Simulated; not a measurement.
**The interstitial N_i (void) in SiO2 (P3_121) at charge 0**

How does the lattice of SiO2 (P3_121) respond to N_i (void) at charge 0, and which states lie at the filling edge? The model is a cell of 72 host atoms with 1 N put in.

Program: an electronic-structure code. Level of theory: plane-wave PAW DFT, r2SCAN; relaxation and single points of a defect supercell. Results are calculated unless marked as measured.

## Step 1: The structure

The cell holds 73 atoms: 24 Si, 48 O and 1 N. Its edges and angles: a = 9.842 Å, b = 9.842 Å, c = 10.833 Å, α = 90.0°, β = 90.0°, γ = 120.0°. It derives from SiO2 (space group P3_121). Nearest the centre at fractional (1.000, 0.173, 0.083): N73 at 0.00 Å, O54 at 2.26 Å, O6 at 2.26 Å, O59 at 2.27 Å, O7 at 2.27 Å, O13 at 2.39 Å, O44 at 2.39 Å, Si1 at 2.47 Å.

As a file:

```xyz
73
Lattice="9.8422 0.0000 0.0000 -4.9211 8.5236 0.0000 0.0000 0.0000 10.8331" Properties=species:S:1:pos:R:3 pbc="T T T"
Si    1.3066    2.2631    0.0000
Si   -1.1539    1.9987    3.6110
Si    2.3079    0.0000    1.8055
O     0.3072    1.7610    4.2497
O     0.7818    3.6474    0.6387
O    -1.0891    3.1152    2.4442
O     1.3715    1.1466    1.1668
O     3.2424    0.6144    2.9723
O     2.7678    2.5008    4.7778
Si    1.3066    2.2631    5.4165
Si   -1.1539    1.9987    9.0276
Si    2.3079    0.0000    7.2220
O     0.3072    1.7610    9.6663
O     0.7818    3.6474    6.0552
O    -1.0891    3.1152    7.8608
O     1.3715    1.1466    6.5833
O     3.2424    0.6144    8.3889
O     2.7678    2.5008   10.1944
Si   -1.1539    6.5249    0.0000
Si   -3.6145    6.2605    3.6110
Si   -0.1527    4.2618    1.8055
O    -2.1533    6.0228    4.2497
O    -1.6787    7.9092    0.6387
O    -3.5496    7.3770    2.4442
O    -1.0891    5.4084    1.1668
O     0.7818    4.8762    2.9723
O     0.3072    6.7626    4.7778
Si   -1.1539    6.5249    5.4165
Si   -3.6145    6.2605    9.0276
Si   -0.1527    4.2618    7.2220
O    -2.1533    6.0228    9.6663
O    -1.6787    7.9092    6.0552
O    -3.5496    7.3770    7.8608
O    -1.0891    5.4084    6.5833
O     0.7818    4.8762    8.3889
O     0.3072    6.7626   10.1944
Si    6.2277    2.2631    0.0000
Si    3.7672    1.9987    3.6110
Si    7.2290    0.0000    1.8055
O     5.2283    1.7610    4.2497
O     5.7029    3.6474    0.6387
O     3.8320    3.1152    2.4442
O     6.2926    1.1466    1.1668
O     8.1635    0.6144    2.9723
O     7.6889    2.5008    4.7778
Si    6.2277    2.2631    5.4165
Si    3.7672    1.9987    9.0276
Si    7.2290    0.0000    7.2220
O     5.2283    1.7610    9.6663
O     5.7029    3.6474    6.0552
O     3.8320    3.1152    7.8608
O     6.2926    1.1466    6.5833
O     8.1635    0.6144    8.3889
O     7.6889    2.5008   10.1944
Si    3.7672    6.5249    0.0000
Si    1.3066    6.2605    3.6110
Si    4.7684    4.2618    1.8055
O     2.7678    6.0228    4.2497
O     3.2424    7.9092    0.6387
O     1.3715    7.3770    2.4442
O     3.8320    5.4084    1.1668
O     5.7029    4.8762    2.9723
O     5.2283    6.7626    4.7778
Si    3.7672    6.5249    5.4165
Si    1.3066    6.2605    9.0276
Si    4.7684    4.2618    7.2220
O     2.7678    6.0228    9.6663
O     3.2424    7.9092    6.0552
O     1.3715    7.3770    7.8608
O     3.8320    5.4084    6.5833
O     5.7029    4.8762    8.3889
O     5.2283    6.7626   10.1944
N     8.9886    1.4785    0.9028
```

Screening for the image-charge correction: ε∞ = (2.49, 2.49, 2.52), ε0 = (4.64, 4.64, 4.86), computed on the host (DFPT, PBEsol, on the r2SCAN cell), and a cell off the functional's own equilibrium shifts the ionic part.

The cell's shortest repeat is 9.8 Å.

Spin is on, and the cell's moment is fixed at 1 μB.

## Step 2: Geometry, r2SCAN

Each atom starts 0.05 Å or so off its site in a random direction: a symmetric start keeps its symmetry, and would miss off-centre moves and Jahn–Teller distortions. Forces are taken at one point at (¼, ¼, ¼). The electron count is odd, so at least one spin is unpaired; this run locks the moment at 1 μB.

File q0_M1.relax/input.yaml:

```yaml
crystal:
  lattice:
    - [4.92110207, 0.0, 0.0]
    - [-2.46055103, 4.2617994, 0.0]
    - [0.0, 0.0, 5.41653476]
  atoms:
    - { symbol: Si, position: [0.53102872, 0.53102872, 0.0] }
    - { symbol: Si, position: [0.0, 0.46897128, 0.66666667] }
    - { symbol: Si, position: [0.46897128, 0.0, 0.33333333] }
    - { symbol: O, position: [0.26903805, 0.413213, 0.78458424] }
    - { symbol: O, position: [0.586787, 0.85582505, 0.11791757] }
    - { symbol: O, position: [0.14417495, 0.73096195, 0.4512509] }
    - { symbol: O, position: [0.413213, 0.26903805, 0.21541576] }
    - { symbol: O, position: [0.73096195, 0.14417495, 0.5487491] }
    - { symbol: O, position: [0.85582505, 0.586787, 0.88208243] }
  supercell: [2, 2, 2]
  defects:
    - { interstitial: { symbol: "N", position: [1.0, 0.173454, 0.083333] } }
basis:
  ecutwfc: 500
  xc_grid: 2
hamiltonian:
  xc: r2scan
  pseudopotentials: { kind: paw, paw: { folder: soft_1 } }
kpoints:
  mp_grid: { grid: [1, 1, 1], shift: [0.25, 0.25, 0.25] }
magnetization:
  spin_polarized: true
  initial_magnetization: 1
  spin_locking: { lock_magnetization: hard }
scf:
  occupations: { method: fixed }
  max_iter: 100
output:
  forces: true
  charged_corrections: { epsilon: [2.49, 2.49, 2.52], static_epsilon: [4.64, 4.64, 4.86] }
relax:
  f_tol: 0.02
  max_steps: 80
  random_displacement: { amplitude: 0.05, seed: 8318 }
checkpoint:
  write: "../q0_M1.relax.run"
  compress: false
  write_wavefunctions: true
  write_every: 100000
```

Launch:

```bash
$ dft run input.yaml --threads 4 --pin off --max-ram 15073MiB --backend cpu --events-out ev --progress --plain --runs-dir out
```

Numbers of over 12 decimals in the logs are rounded to 6 here.

The program printed:

```text
[... repeated set-up lines and file paths are left out, and long positions are rounded to six places ...]
Warning: This run holds its total moment fixed (magnetization.spin_locking.lock_magnetization: hard) and mixes its density by anderson or broyden (scf.mixing.algorithm, typed or taken by auto). [...]
Engine: dft, x86_64-unknown-linux-gnu
Pseudopotentials: kind: paw
Pseudopotential: Si, paw, valence charge 4, recommended cutoff 500 eV (meta_gga), soft_1/Si.paw
Pseudopotential: O, paw, valence charge 6, recommended cutoff 500 eV (meta_gga), soft_1/O.paw
Pseudopotential: N, paw, valence charge 5, recommended cutoff 500 eV (meta_gga), soft_1/N.paw
Functional definition: r2SCAN
  parameter k0 = 0.174
  parameter k1 = 0.065
  parameter a1 = 4.9479
  exchange = r2scan_x(k0 = k0, k1 = k1, a1 = a1)
  correlation = r2scan_c
Crystal: 73 atoms, lattice volume = 908.797 Å³
Basis set: ecut = 500 eV, 23025 PW (Γ), exchange–correlation on 144×144×160 points (8 copies of the dense FFT grid, shifted against one another)
Bands: 268, of which v1, the nominal top of the filled ones, is band 195 counted from 1 (194 counted from 0)
Symmetry: 1 space group operations
k-points: 1
Non-local potential: Si, projectors of the file, l = 0: 2, l = 1: 2, l = 2: 1
Non-local potential: O, projectors of the file, l = 0: 2, l = 1: 2, l = 2: 1
Non-local potential: N, projectors of the file, l = 0: 2, l = 1: 2, l = 2: 1
PAW form: soft (Blöchl's): semilocal exchange-correlation on the pseudo side does not see the compensation charge
PAW frozen core: Si, regenerated for the run's functional (the file was generated under x = pbe(κ = 0.804, μ = 0.219515), c = pbe(β = 0.066725))
PAW frozen core: O, regenerated for the run's functional (the file was generated under x = pbe(κ = 0.804, μ = 0.219515), c = pbe(β = 0.066725))
PAW frozen core: N, regenerated for the run's functional (the file was generated under x = pbe(κ = 0.804, μ = 0.219515), c = pbe(β = 0.066725))
PAW one-centre angular grid: Si, 302 points (default); XC on 160 Gauss nodes
PAW one-centre angular grid: O, 302 points (default); XC on 160 Gauss nodes
PAW one-centre angular grid: N, 302 points (default); XC on 160 Gauss nodes
Initial density: superposition of atomic densities (chi_scale 0.1, normalization cell, long waves kept (reshape's long-wave potential 0.06 eV rms))
Starting moments: Σ|m| = 1 μB on 73 of 73 sites
Initial wavefunctions: pseudopotential atomic-orbital guess
Functional: x = r2scan, c = r2scan; τ floored in thin density (d = 2e-4 eV/Å³)
SCF iter   1: F=—  HF=-43124.385353 eV  |F-HF|=—  |Δ(HF+E_count)|=         —  Δρ=6.76e-2 (↑6.68e-2 ↓6.76e-2)  dr2=1.44e2  dr2_τ=4.21e0  dr2_m=8.37e-1  M=1.000 μB ∫|m|=1.055 μB  β_m=1.20  ethr=3.10e-3  ⟨swp⟩=5.0  Hψ=1754  notcnv=0  defer=139
preconditioner: auto → Resta (q_TF=auto, 2.368 Å⁻¹)  ε∞=2.7  [insulator: Δε(μ)=0.217 eV  Ē_g=18.240 eV  n_scr=212 (ndim 8)  ℏωp=23.5 eV  f_vac=0.005  ε∞_Penn≈2.7]
spin=Collinear: Resta preconditioning applied to the charge; magnetization (m = ρ↑ − ρ↓) channel mixes plain (no charge-response kernel on spin).
SCF iter   2: F=—  HF=-43097.187420 eV  |F-HF|=—  |Δ(HF+E_count)|=    2.72e1  Δρ=3.30e-2 (↑3.30e-2 ↓3.30e-2)  dr2=3.61e1  dr2_τ=4.37e-1  dr2_m=4.36e-3  M=1.000 μB ∫|m|=1.142 μB  β_m=1.20  ethr=3.10e-3  ⟨swp⟩=3.0  Hψ=958  notcnv=0  defer=143  κ⁻¹=1.0e0(r=1)
SCF iter   3: F=—  HF=-43094.966368 eV  |F-HF|=—  |Δ(HF+E_count)|=    2.22e0  Δρ=1.68e-2 (↑1.68e-2 ↓1.67e-2)  dr2=5.07e0  dr2_τ=9.19e-2  dr2_m=1.04e-2  M=1.000 μB ∫|m|=1.140 μB  β_m=1.20  ethr=3.10e-3  ⟨swp⟩=2.5  Hψ=861  notcnv=0  defer=143  κ⁻¹=5.2e-2(r=2)
SCF iter   4: F=—  HF=-43095.736500 eV  |F-HF|=—  |Δ(HF+E_count)|=   7.70e-1  Δρ=1.15e-2 (↑1.15e-2 ↓1.12e-2)  dr2=1.57e0  dr2_τ=4.15e-2  dr2_m=2.24e-1  M=1.000 μB ∫|m|=1.527 μB  β_m=1.20  ethr=1.30e-3  ⟨swp⟩=2.0  Hψ=775  notcnv=0  defer=143  κ⁻¹=1.1e-2(r=3)
SCF iter   5: F=—  HF=-43096.645362 eV  |F-HF|=—  |Δ(HF+E_count)|=   9.09e-1  Δρ=8.17e-3 (↑8.17e-3 ↓7.95e-3)  dr2=8.64e-1  dr2_τ=1.45e-2  dr2_m=3.53e-3  M=1.000 μB ∫|m|=2.036 μB  β_m=1.20  ethr=4.04e-4  ⟨swp⟩=4.5  Hψ=1170  notcnv=0  defer=143  κ⁻¹=6.1e-3(r=4)
SCF iter   6: F=—  HF=-43096.754236 eV  |F-HF|=—  |Δ(HF+E_count)|=   1.09e-1  Δρ=6.42e-3 (↑6.42e-3 ↓6.32e-3)  dr2=5.46e-1  dr2_τ=1.21e-2  dr2_m=2.98e-4  M=1.000 μB ∫|m|=2.032 μB  β_m=1.20  ethr=2.22e-4  ⟨swp⟩=2.0  Hψ=557  notcnv=0  defer=143  κ⁻¹=6.2e-4(r=5)
SCF iter   7: F=—  HF=-43096.970790 eV  |F-HF|=—  |Δ(HF+E_count)|=   2.17e-1  Δρ=1.25e-3 (↑1.25e-3 ↓1.23e-3)  dr2=2.66e-2  dr2_τ=4.49e-4  dr2_m=7.25e-4  M=1.000 μB ∫|m|=2.020 μB  β_m=1.20  ethr=1.40e-4  ⟨swp⟩=3.0  Hψ=703  notcnv=0  defer=143  κ⁻¹=9.1e-5(r=6)
SCF iter   8: F=—  HF=-43096.984070 eV  |F-HF|=—  |Δ(HF+E_count)|=   1.33e-2  Δρ=4.81e-4 (↑4.81e-4 ↓4.66e-4)  dr2=4.87e-3  dr2_τ=9.94e-5  dr2_m=5.75e-5  M=1.000 μB ∫|m|=2.017 μB  β_m=1.20  ethr=6.83e-6  ⟨swp⟩=2.0  Hψ=849  notcnv=0  defer=143  κ⁻¹=6.2e-5(r=7)
SCF iter   9: F=—  HF=-43096.986744 eV  |F-HF|=—  |Δ(HF+E_count)|=   2.67e-3  Δρ=2.31e-4 (↑2.30e-4 ↓2.31e-4)  dr2=9.66e-4  dr2_τ=2.52e-5  dr2_m=5.95e-5  M=1.000 μB ∫|m|=2.013 μB  β_m=1.20  ethr=1.25e-6  ⟨swp⟩=2.5  Hψ=798  notcnv=0  defer=143  κ⁻¹=4.8e-6(r=8)
SCF iter  10: F=—  HF=-43096.987715 eV  |F-HF|=—  |Δ(HF+E_count)|=   9.71e-4  Δρ=1.78e-4 (↑1.40e-4 ↓1.78e-4)  dr2=3.17e-4  dr2_τ=6.08e-6  dr2_m=9.58e-6  M=1.000 μB ∫|m|=2.015 μB  β_m=1.20  ethr=2.48e-7  ⟨swp⟩=2.0  Hψ=700  notcnv=0  defer=143  κ⁻¹=6.5e-6(r=8)
SCF iter  11: F=—  HF=-43096.988052 eV  |F-HF|=—  |Δ(HF+E_count)|=   3.37e-4  Δρ=9.97e-5 (↑5.73e-5 ↓9.97e-5)  dr2=3.60e-5  dr2_τ=1.11e-6  dr2_m=3.71e-5  M=1.000 μB ∫|m|=2.017 μB  β_m=1.20  ethr=8.16e-8  ⟨swp⟩=2.5  Hψ=797  notcnv=0  defer=143  κ⁻¹=4.6e-6(r=8)
SCF iter  12: F=—  HF=-43096.988166 eV  |F-HF|=—  |Δ(HF+E_count)|=   1.14e-4  Δρ=4.88e-5 (↑4.88e-5 ↓1.85e-5)  dr2=1.31e-5  dr2_τ=3.37e-7  dr2_m=4.88e-6  M=1.000 μB ∫|m|=2.016 μB  β_m=1.20  ethr=2.57e-9  ⟨swp⟩=6.0  Hψ=1913  notcnv=0  κ⁻¹=5.1e-6(r=8)
SCF iter  13: F=—  HF=-43096.988187 eV  |F-HF|=—  |Δ(HF+E_count)|=   2.07e-5  Δρ=3.20e-5 (↑3.20e-5 ↓2.44e-5)  dr2=6.36e-6  dr2_τ=2.11e-7  dr2_m=3.21e-6  M=1.000 μB ∫|m|=2.016 μB  β_m=1.20  ethr=2.57e-9  ⟨swp⟩=5.0  Hψ=1617  notcnv=0  κ⁻¹=2.1e-6(r=8)
SCF iter  14: F=—  HF=-43096.988227 eV  |F-HF|=—  |Δ(HF+E_count)|=   3.97e-5  Δρ=2.50e-5 (↑2.50e-5 ↓2.16e-5)  dr2=2.99e-6  dr2_τ=1.18e-7  dr2_m=2.58e-6  M=1.000 μB ∫|m|=2.016 μB  β_m=1.20  ethr=1.64e-9  ⟨swp⟩=5.0  Hψ=1621  notcnv=0  κ⁻¹=4.8e-7(r=8)
[...]
SCF iter   5: F=—  HF=-43100.263998 eV  |F-HF|=—  |Δ(HF+E_count)|=   7.44e-4  Δρ=2.84e-5 (↑2.84e-5 ↓2.64e-5)  dr2=9.79e-6  dr2_τ=2.83e-7  dr2_m=6.68e-7  M=1.000 μB ∫|m|=2.046 μB  β_m=1.20  ethr=1.91e-8  ⟨swp⟩=2.0  Hψ=693  notcnv=0  defer=136  κ⁻¹=1.2e-3(r=4)
SCF iter   6: F=—  HF=-43100.264003 eV  |F-HF|=—  |Δ(HF+E_count)|=   5.14e-6  Δρ=1.48e-5 (↑1.48e-5 ↓1.46e-5)  dr2=3.25e-6  dr2_τ=7.36e-8  dr2_m=2.69e-8  M=1.000 μB ∫|m|=2.047 μB  β_m=1.20  ethr=2.52e-9  ⟨swp⟩=2.0  Hψ=693  notcnv=0  defer=136  κ⁻¹=9.6e-5(r=5)
SCF iter   7: F=—  HF=-43100.264005 eV  |F-HF|=—  |Δ(HF+E_count)|=   1.52e-6  Δρ=4.25e-6 (↑4.18e-6 ↓4.25e-6)  dr2=3.12e-7  dr2_τ=7.97e-9  dr2_m=1.85e-8  M=1.000 μB ∫|m|=2.047 μB  β_m=1.20  ethr=8.36e-10  ⟨swp⟩=2.0  Hψ=693  notcnv=0  defer=136  κ⁻¹=2.6e-5(r=6)
SCF iter   8: F=—  HF=-43100.264005 eV  |F-HF|=—  |Δ(HF+E_count)|=   3.65e-7  Δρ=2.01e-6 (↑2.01e-6 ↓2.00e-6)  dr2=5.44e-8  dr2_τ=1.70e-9  dr2_m=1.14e-8  M=1.000 μB ∫|m|=2.047 μB  β_m=1.20  ethr=2.57e-11  ⟨swp⟩=5.0  Hψ=1617  notcnv=0  κ⁻¹=2.7e-6(r=7)
SCF iter   9: F=—  HF=-43100.264005 eV  |F-HF|=—  |Δ(HF+E_count)|=   1.32e-7  Δρ=1.56e-6 (↑1.56e-6 ↓1.42e-6)  dr2=1.80e-8  dr2_τ=6.42e-10  dr2_m=1.08e-8  M=1.000 μB ∫|m|=2.047 μB  β_m=1.20  ethr=1.40e-11  ⟨swp⟩=4.5  Hψ=1375  notcnv=0  κ⁻¹=7.4e-7(r=8)
SCF iter  10: F=—  HF=-43100.264005 eV  |F-HF|=—  |Δ(HF+E_count)|=   1.22e-7  Δρ=1.27e-6 (↑1.27e-6 ↓1.04e-6)  dr2=3.41e-9  dr2_τ=2.03e-10  dr2_m=9.96e-9  M=1.000 μB ∫|m|=2.047 μB  β_m=1.20  ethr=4.63e-12  ⟨swp⟩=5.0  Hψ=1521  notcnv=0  κ⁻¹=3.6e-6(r=8)
SCF iter  11: F=—  HF=-43100.264005 eV  |F-HF|=—  |Δ(HF+E_count)|=   1.08e-7  Δρ=1.19e-6 (↑1.19e-6 ↓9.39e-7)  dr2=5.27e-10  dr2_τ=1.49e-10  dr2_m=9.23e-9  M=1.000 μB ∫|m|=2.047 μB  β_m=1.20  ethr=1.00e-12  ⟨swp⟩=5.0  Hψ=1521  notcnv=0  κ⁻¹=6.3e-7(r=8)
SCF iter  12: F=—  HF=-43100.264005 eV  |F-HF|=—  |Δ(HF+E_count)|=   5.88e-8  Δρ=1.16e-6 (↑1.16e-6 ↓9.20e-7)  dr2=3.71e-10  dr2_τ=1.38e-10  dr2_m=8.82e-9  M=1.000 μB ∫|m|=2.047 μB  β_m=1.20  ethr=1.00e-12  ⟨swp⟩=4.5  Hψ=1230  notcnv=0  κ⁻¹=1.0e-6(r=8)
SCF iter  13: F=—  HF=-43100.264006 eV  |F-HF|=—  |Δ(HF+E_count)|=   2.70e-7  Δρ=1.01e-6 (↑1.01e-6 ↓8.46e-7)  dr2=4.50e-10  dr2_τ=1.08e-10  dr2_m=6.94e-9  M=1.000 μB ∫|m|=2.047 μB  β_m=1.20  ethr=1.00e-12  ⟨swp⟩=6.0  Hψ=1741  notcnv=0  κ⁻¹=1.8e-6(r=8)
SCF iter  14: F=-43100.264006 eV  HF=-43100.264006 eV  |F-HF|=3.66e-8  |Δ(HF+E_count)|=   3.14e-7  Δρ=8.42e-7 (↑8.42e-7 ↓7.33e-7)  dr2=6.53e-10  dr2_τ=9.34e-11  dr2_m=4.82e-9  M=1.000 μB ∫|m|=2.047 μB  ethr=1.00e-12  ⟨swp⟩=6.0  Hψ=1910  notcnv=0
SCF 8 converged in 14 iterations: F = -43100.264006 eV  dr2 = 6.53e-10
relax step   8: F+E_penalty+E_count = -43100.26400608 eV  Δ(F+E_penalty+E_count) = -4.124e-4 eV  max|allowed force component| = 1.069e-2 eV/Å  Δτ_max = 0.0128 Å  (14 SCF iters, accepted)
NSCF: frozen V_eff on 1 k-points
the band table was solved once a step of the walk had ended and its energy, with any forces and stress, was formed, with the checks that follow a solve (2950 applications of the Hamiltonian). They found nothing against the state; [...]
iter 1 solved again at ethr=1.00e-12 eV; its pass at ethr=3.10e-3 eV (dr2=6.67e-10 eV) is discarded
SCF iter   1: F=—  HF=-43100.264006 eV  |F-HF|=—  |Δ(HF+E_count)|=         —  Δρ=8.42e-7 (↑8.42e-7 ↓7.33e-7)  dr2=6.53e-10  dr2_τ=9.36e-11  dr2_m=4.82e-9  M=1.000 μB ∫|m|=2.047 μB  β_m=1.20  ethr=1.00e-12  ⟨swp⟩=2.0  Hψ=1874  notcnv=0
SCF iter   2: F=-43100.264006 eV  HF=-43100.264006 eV  |F-HF|=3.56e-8  |Δ(HF+E_count)|=   1.82e-8  Δρ=8.26e-7 (↑8.26e-7 ↓7.03e-7)  dr2=4.36e-10  dr2_τ=7.84e-11  dr2_m=4.66e-9  M=1.000 μB ∫|m|=2.047 μB  ethr=1.00e-12  ⟨swp⟩=4.0  Hψ=1228  notcnv=0
SCF 9 converged in 2 iterations: F = -43100.264006 eV  dr2 = 4.36e-10
NSCF: frozen V_eff on 1 k-points
the band table was solved once a step of the walk had ended and its energy, with any forces and stress, was formed, with the checks that follow a solve (1885 applications of the Hamiltonian). They found nothing against the state; [...]
SCF converged after 2 iterations
Stability not checked: this state was not tested for a lower state beside it, because the mixer in use, unlike msr1, does not test its closes by its own steps (another_mixer; see scf.mixing.algorithm and scf.lower_state_search)
Magnetization: 1.0000 μB (195.0000 up, 194.0000 down)
Absolute magnetization: 2.0673 μB (∫|ρ↑−ρ↓|, with the PAW one-centre terms)
Spin contamination: 1.0108 ħ² per cell (⟨S²⟩ above its minimum at these occupations)
Per-site moments (μB) at R_I (Å): [(0.000933736, 0.664093), (-0.000317473, 0.665156), (-0.000400725, 0.661532), [... 70 left out ...]
Free energy (F): -43100.264006 eV
Harris-Foulkes:  -43100.264006 eV  (|F-HF|=3.56e-8)
Internal energy: -43100.264006 eV  (E = F + TS)
E sigma→0 (E₀):  -43100.264006 eV
Fermi energy:    3.435557 (↑ 2.918923, ↓ 3.435557) eV
--- Per-component energies (eV) ---
  E_band       = -1916.122860
  E_kinetic    = 9526.590107
  E_local      = -23490.932927  (includes V_loc(G=0)·N_el)
  E_nonlocal   = 3030.645100
  E_hartree    = 8609.758713
  E_xc         = -4778.959236
  E_vxc        = -6302.460663  (∫ρ·V_xc dr)
  E_paw        = -20534.770235  (= ΣΔE_a)
  E_vpaw       = -2292.391830  (= ΣTr[D̂ρ^β])
  E_aug_tail   = 0.013462  (compensation charges beyond the density's cutoff)
  E_vtau       = 392.896474  (kinetic-family band-sum trace: ∫τ·v_τ [+ j·A + Jᵃ·Aᵃ] dr)
  E_ewald      = -15459.211857
  E_core_change = -3.397133  (= ΣΔE_core)
  E_smearing   = -0.000000  (= −TS)
  E_closure    = 0.000000  (closes the sum)
  Σ components = -43100.264006   (vs F -43100.264006, Δ=0.00e0)
--- Forces (eV/Å), atoms counted from 1 ---
  atom   1  Si     0.00046255     0.00105054    -0.00886833
  atom   2  Si     0.00233186    -0.00259347    -0.00288608
  [... 2 atoms left out ...]
  atom   5  O     -0.00014089    -0.00009850     0.00058044
  atom   6  O     -0.00218458     0.00198882     0.00277761
  atom   7  O      0.00149413     0.00063942     0.00122365
  [... 5 atoms left out ...]
  atom  13  O      0.00256777    -0.00047565    -0.00079362
  [... 25 atoms left out ...]
  atom  39  Si     0.00093282     0.00063046     0.01062809
  [... 4 atoms left out ...]
  atom  44  O     -0.00323330    -0.00497060    -0.00108450
  [... 9 atoms left out ...]
  atom  54  O     -0.00178600     0.00214285    -0.00312736
  [... 4 atoms left out ...]
  atom  59  O     -0.00421887    -0.00111781    -0.00098052
  [... 13 atoms left out ...]
  atom  73  N      0.00079199     0.00308806     0.00002352
  max |Σ_I F_I| component: 4.57e-3 eV/Å
--- Band table (eV) ---
  k-point 0 ↑: bands = ["-18.0917", "-17.9383", "-17.9265", "-17.8784", [... 260 left out ...] "15.0550", "15.1626", "15.1925", "15.2206"]
  k-point 0 ↓: bands = ["-18.0910", "-17.9387", "-17.9275", "-17.8780", [... 260 left out ...] "15.0677", "15.1656", "15.1936", "15.2279"]
--- Relaxed structure (8 steps of the walk, 8 accepted, 0 SCFs on fresh bases) ---
  F+E_penalty+E_count = -43100.26400608 eV   max|allowed force component| = 1.069e-2 eV/Å
  atoms:
    - { symbol: Si, position: [0.278354, 0.275502, -0.002758] }
    - { symbol: Si, position: [-0.007175, 0.228478, 0.336157] }
    [... 2 atoms left out ...]
    - { symbol: O, position: [0.293238, 0.427526, 0.065752] }
    - { symbol: O, position: [0.067711, 0.366230, 0.233429] }
    - { symbol: O, position: [0.244694, 0.143676, 0.100211] }
    [... 5 atoms left out ...]
    - { symbol: O, position: [0.150226, 0.219352, 0.885617] }
    [... 25 atoms left out ...]
    - { symbol: Si, position: [0.720046, -0.003748, 0.168904] }
    [... 4 atoms left out ...]
    - { symbol: O, position: [0.848259, 0.068301, 0.280438] }
    [... 9 atoms left out ...]
    - { symbol: O, position: [0.930890, 0.298179, 0.932360] }
    [... 4 atoms left out ...]
    - { symbol: O, position: [0.753413, 0.897626, 0.066222] }
    [... 13 atoms left out ...]
    - { symbol: N, position: [-0.001301, 0.136546, 0.082601] }
```

It took 11 min on 4 threads of Intel Xeon Platinum 8259CL at 2.50GHz (Skylake/Cascade Lake), shared host; peak memory 3.7 GiB; 42 min of CPU time.

(Part 1 of 2 ends here.)

[Logs are printed without paths, hosts, clocks, repeated set-up lines and the standing remarks that a program may print on its own settings, such as how far it seeks lower states.]

[Hosts, paths, dates, database ids (printed as entryN), source tags and the programs' standing remarks are cut or masked in the printed files.]

[A defect's name tells the site on which it was built; relaxed atoms can leave that site.]

[For some hosts the program warned that the k-mesh of the response run may be too coarse for force constants and the static dielectric constant; such warnings are not shown here.]
